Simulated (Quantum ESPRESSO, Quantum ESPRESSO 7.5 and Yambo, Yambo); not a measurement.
**Quasiparticle gap of CaS (Oldhamite) in Yambo**

Aim: the G0W0 gap of CaS (Oldhamite) on PBE, step by step.

Calculated with Quantum ESPRESSO 7.5 and Yambo 5.3.0; PBE and many-body steps on it, plane waves.

This is a report of a sequence of runs, with most program output left out.

The database entry behind the starting cell differs from later determinations by our own check (0.1 to 0.3 % short, probably kX units), so it need not match the best structure at ambient conditions.

## Step 1: The starting structure

It takes space group Fm-3m (No. 225, cubic). The conventional cell has a = 5.686 Å, b = 5.686 Å, c = 5.686 Å, α = 90.00°, β = 90.00°, γ = 90.00°. Nearest to Ca lie 6 S at 2.84 Å. Nearest to S lie 6 Ca at 2.84 Å. Farther neighbours and most contacts between anions are not listed.

The cell and positions come from the Crystallography Open Database and are kept as given unless a step says otherwise.

## Step 2: Ground state

This step: Quantum ESPRESSO 7.5; DFT, PBE, plane waves, norm-conserving pseudopotentials.

The ground-state density comes first.

Input file pw.in:

```
&control
  calculation = 'scf'
  prefix = 'x'
  outdir = 'o'
  pseudo_dir = 'pseudo'
/
&system
  ibrav = 0
  nat = 2
  ntyp = 2
  ecutwfc = 56.0
  nbnd = 13
  force_symmorphic = .true.
/
&electrons
  conv_thr = 1e-10
  electron_maxstep = 80
  mixing_beta = 0.5
/
ATOMIC_SPECIES
  Ca 40.078 Ca.upf
  S 32.06 S.upf
CELL_PARAMETERS angstrom
  -0.0000000000 2.8430000000 2.8430000000
  2.8430000000 0.0000000000 2.8430000000
  2.8430000000 2.8430000000 0.0000000000
ATOMIC_POSITIONS crystal
  Ca 0.0000000000 0.0000000000 0.0000000000
  S 0.5000000000 0.5000000000 0.5000000000
K_POINTS automatic
  6 6 6 0 0 0
```

On the command line:

```bash
OMP_NUM_THREADS=1 mpirun -n 4 pw.x -nk 4 -in pw.in > pw.out
```

Run time: 5.8 s. Hardware: 4 MPI ranks of Intel Xeon Platinum 8259CL at 2.50GHz (Skylake/Cascade Lake), shared host; peak memory 0.24 GiB; 22 s of CPU time.

This step gave:

```
total energy               : -1358.0669 eV
gap                        : 2.353 eV
k of the valence top       : 0, 0, 0
k of the conduction bottom : 0, -0.5, -0.5
least direct gap           : 3.162 eV
```

The gap is indirect, with the least direct gap 0.81 eV higher.

## Step 3: Bands along the symmetry lines

The cheap functional maps the bands first; the places of the edges decide which points the dearer methods must see.

Input file pw.in:

```
&control
  calculation = 'bands'
  prefix = 'x'
  outdir = 'o'
  pseudo_dir = 'pseudo'
/
&system
  ibrav = 0
  nat = 2
  ntyp = 2
  ecutwfc = 56.0
  nbnd = 14
  force_symmorphic = .true.
/
&electrons
  conv_thr = 1e-9
  electron_maxstep = 80
  diago_full_acc = .true.
  diago_thr_init = 5e-6
/
ATOMIC_SPECIES
  Ca 40.078 Ca.upf
  S 32.06 S.upf
CELL_PARAMETERS angstrom
  -0.0000000000 2.8430000000 2.8430000000
  2.8430000000 0.0000000000 2.8430000000
  2.8430000000 2.8430000000 0.0000000000
ATOMIC_POSITIONS crystal
  Ca 0.0000000000 0.0000000000 0.0000000000
  S 0.5000000000 0.5000000000 0.5000000000
K_POINTS crystal
  50
  0.00000000 0.00000000 0.00000000 1
  0.06250000 0.00000000 0.06250000 1
  0.12500000 0.00000000 0.12500000 1
  0.18750000 0.00000000 0.18750000 1
  0.25000000 0.00000000 0.25000000 1
  0.31250000 0.00000000 0.31250000 1
  0.37500000 0.00000000 0.37500000 1
  0.43750000 0.00000000 0.43750000 1
  0.50000000 0.00000000 0.50000000 1
  0.51562500 0.03125000 0.51562500 1
  0.53125000 0.06250000 0.53125000 1
  0.54687500 0.09375000 0.54687500 1
  0.56250000 0.12500000 0.56250000 1
  0.57812500 0.15625000 0.57812500 1
  0.59375000 0.18750000 0.59375000 1
  0.60937500 0.21875000 0.60937500 1
  0.62500000 0.25000000 0.62500000 1
  0.37500000 0.37500000 0.75000000 1
  0.32812500 0.32812500 0.65625000 1
  0.28125000 0.28125000 0.56250000 1
  0.23437500 0.23437500 0.46875000 1
  0.18750000 0.18750000 0.37500000 1
  0.14062500 0.14062500 0.28125000 1
  0.09375000 0.09375000 0.18750000 1
  0.04687500 0.04687500 0.09375000 1
  0.00000000 0.00000000 0.00000000 1
  0.06250000 0.06250000 0.06250000 1
  0.12500000 0.12500000 0.12500000 1
  0.18750000 0.18750000 0.18750000 1
  0.25000000 0.25000000 0.25000000 1
  0.31250000 0.31250000 0.31250000 1
  0.37500000 0.37500000 0.37500000 1
  0.43750000 0.43750000 0.43750000 1
  0.50000000 0.50000000 0.50000000 1
  0.50000000 0.46875000 0.53125000 1
  0.50000000 0.43750000 0.56250000 1
  0.50000000 0.40625000 0.59375000 1
  0.50000000 0.37500000 0.62500000 1
  0.50000000 0.34375000 0.65625000 1
  0.50000000 0.31250000 0.68750000 1
  0.50000000 0.28125000 0.71875000 1
  0.50000000 0.25000000 0.75000000 1
  0.50000000 0.21875000 0.71875000 1
  0.50000000 0.18750000 0.68750000 1
  0.50000000 0.15625000 0.65625000 1
  0.50000000 0.12500000 0.62500000 1
  0.50000000 0.09375000 0.59375000 1
  0.50000000 0.06250000 0.56250000 1
  0.50000000 0.03125000 0.53125000 1
  0.50000000 0.00000000 0.50000000 1
```

The job ended after 5.7 s (4 MPI ranks; peak memory 0.22 GiB; 22 s of CPU time).

This step gave:

* gap: 2.353 eV
* k of the valence top: 0, 0, 0
* k of the conduction bottom: 0.5, 0, 0.5
* least direct gap: 3.162 eV

The gap is 2.353 eV, as in the run before at this level.

Electronic bands along the path, in eV, zero at the top of the highest filled band; v1 is the highest filled band, c1 the lowest empty one:

```
    point      v4     v3     v2     v1    c1    c2    c3    c4
        Γ  -11.34   0.00   0.00   0.00  4.16  4.16  4.16  4.18
  halfway  -10.92  -1.97  -0.53  -0.53  3.10  5.15  5.21  5.90
        X  -10.71  -2.28  -0.81  -0.81  2.35  5.60  6.05  6.79
  halfway  -10.68  -2.22  -1.19  -0.88  2.76  5.87  6.41  6.67
        U  -10.61  -2.04  -1.87  -1.02  3.68  6.31  6.43  6.44
jump to K  -10.61  -2.04  -1.87  -1.02  3.68  6.31  6.43  6.44
  halfway  -10.83  -2.10  -0.90  -0.89  4.63  4.96  5.25  5.84
        Γ  -11.34   0.00   0.00   0.00  4.16  4.16  4.16  4.18
  halfway  -10.95  -1.83  -0.67  -0.67  4.29  4.97  4.97  6.18
        L  -10.52  -3.10  -1.16  -1.16  5.23  6.07  6.20  6.20
  halfway  -10.56  -2.64  -1.50  -1.17  4.99  5.31  6.45  6.77
        W  -10.59  -1.79  -1.79  -1.55  4.83  4.83  6.01  6.43
  halfway  -10.65  -2.16  -1.21  -1.20  3.16  5.83  6.32  6.60
        X  -10.71  -2.28  -0.81  -0.81  2.35  5.60  6.05  6.79
```

## Step 4: Empty states on the mesh, 4×4×4 mesh, 550 bands

The sums over transitions need many empty states on a uniform mesh; this step solves for them.

Input file pw.in:

```
&control
  calculation = 'nscf'
  prefix = 'x'
  outdir = 'o'
  pseudo_dir = 'pseudo'
/
&system
  ibrav = 0
  nat = 2
  ntyp = 2
  ecutwfc = 56.0
  nbnd = 550
  force_symmorphic = .true.
/
&electrons
  conv_thr = 1e-9
  electron_maxstep = 80
  diago_full_acc = .true.
  diago_thr_init = 5e-6
/
ATOMIC_SPECIES
  Ca 40.078 Ca.upf
  S 32.06 S.upf
CELL_PARAMETERS angstrom
  -0.0000000000 2.8430000000 2.8430000000
  2.8430000000 0.0000000000 2.8430000000
  2.8430000000 2.8430000000 0.0000000000
ATOMIC_POSITIONS crystal
  Ca 0.0000000000 0.0000000000 0.0000000000
  S 0.5000000000 0.5000000000 0.5000000000
K_POINTS automatic
  4 4 4 0 0 0
```

Elapsed: 58 s, on 4 MPI ranks; peak memory 0.81 GiB.

This step gave:

* gap: 2.353 eV
* k of the valence top: 0, 0, 0
* k of the conduction bottom: 0, -0.5, -0.5
* least direct gap: 3.162 eV
* k points computed: 8
* lowest point of the top converged band, above the valence top: 286.2175 eV

On this mesh the gap is 2.353 eV.

## Step 5: Conversion and set-up

This step: Yambo 5.3.0; conversion and set-up on PBE, plane waves, norm-conserving pseudopotentials.

The states are converted to the many-body program's format and the q mesh is built.

On the command line:

```bash
(cd o/x.save; p2y > p2y.log; mv SAVE ../..); yambo > setup.log
```

## Step 6: Screening and self-energy, 4×4×4 mesh, 229 bands, screening to 231.3 eV

Now the one-shot GW correction: screening in the RPA, then the self-energy of the levels asked for.

This step: G0W0 on PBE, plane waves, norm-conserving pseudopotentials.

Input file gw2.in:

```
HF_and_locXC
gw0
dyson
ppa
em1d
rim_cut
RandQpts= 1000000
RandGvec= 1 RL
EXXRLvcs= 56 Ry
VXCRLvcs= 224 Ry
Chimod= "HARTREE"
% BndsRnXp
 1 | 229 |
%
NGsBlkXp= 17 Ry
% LongDrXp
 1 | 1 | 1 |
%
% GbndRnge
 1 | 229 |
%
DysSolver= "n"
ExtendOut
PPAPntXp= 27.21138 eV
% QPkrange
 1 | 1 | 7 | 10 |
 7 | 7 | 7 | 10 |
%
```

On the command line:

```bash
OMP_NUM_THREADS=1 mpirun -n 4 yambo -F gw2.in -J gw2 -C gw2 > gw2.log
```

This step gave:

```
G0W0 gap on the points computed              : 4.296 eV
starting gap on the mesh                     : 2.353 eV
k of the valence top                         : 0, 0, 0
k of the conduction bottom                   : 0, -0.5, -0.5
least direct G0W0 gap on the computed points : 5.188 eV
Z at the valence top                         : 0.7889
Z at the conduction bottom                   : 0.8242
```

The gap on the mesh goes from 2.35 eV to 4.30 eV, a correction of +1.94 eV.

Limits: finite bands, cutoff and mesh; coarse k mesh. v1 is the top filled band, c1 the lowest empty one. Levels before and after the correction, in eV, zero at the valence-band top of each column:

```
           conduction bottom  valence top
Kohn-Sham               2.35         0.00
     G0W0               4.30         0.00
```

```
                         level  energy (eV)
Kohn-Sham              Γ v2-v1        0.000
Kohn-Sham              Γ c1-c2        4.163
Kohn-Sham  (0 -0.5 -0.5) v2-v1       -0.809
Kohn-Sham     (0 -0.5 -0.5) c1        2.353
Kohn-Sham     (0 -0.5 -0.5) c2        5.600
     G0W0              Γ v2-v1        0.000
     G0W0              Γ c1-c2        6.585
     G0W0  (0 -0.5 -0.5) v2-v1       -0.892
     G0W0     (0 -0.5 -0.5) c1        4.296
     G0W0     (0 -0.5 -0.5) c2        8.527
```

## Step 7: Where the time went

Times are wall times on the hardware named with each run, good to a factor of about two.

```
                          step     time  memory (GiB)
                  ground state    5.8 s          0.24
bands along the symmetry lines    5.7 s          0.22
      empty states on the mesh     58 s          0.81
```

## Step 8: Results

* PBE gap: 2.35 eV, indirect
* G0W0 gap on the mesh: 4.30 eV
* GW settings: 4×4×4 mesh, 229 bands, screening to 231.3 eV, Godby-Needs plasmon pole
* known limits: not at the basis limit; coarse k mesh

In words: G0W0 moves the gap on the mesh from 2.35 eV to 4.30 eV (+1.94 eV), with Z of 0.79 and 0.82 at the edges. Only 2 of the mesh's irreducible points were corrected, so a valley elsewhere could overtake. The dearest step here is «screening and self-energy». Bands and cutoff are finite, so the gap is not at the basis limit. The miss can reach some tenths of an eV and take either sign; the mesh is an error of its own. In the G0W0 run levels were corrected at 2 k points alone, so a gap called «on the mesh» is the least over those, and an edge elsewhere would be missed. The 4×4×4 mesh is coarse for this cell, which bears on the long-range parts of exchange and screening.

[Paths, hosts, dates, memory and timing lines, banners, echoed tables and standing remarks are left out of the program output.]

[Logs are printed without paths, hosts, clocks, repeated set-up lines and the standing remarks that a program may print on its own settings, such as how far it seeks lower states.]

[Runs of the session that timed out or met a known fault of the program may be left out.]

[Hosts, paths, dates, database ids (printed as entryN), source tags and the programs' standing remarks are cut or masked in the printed files.]
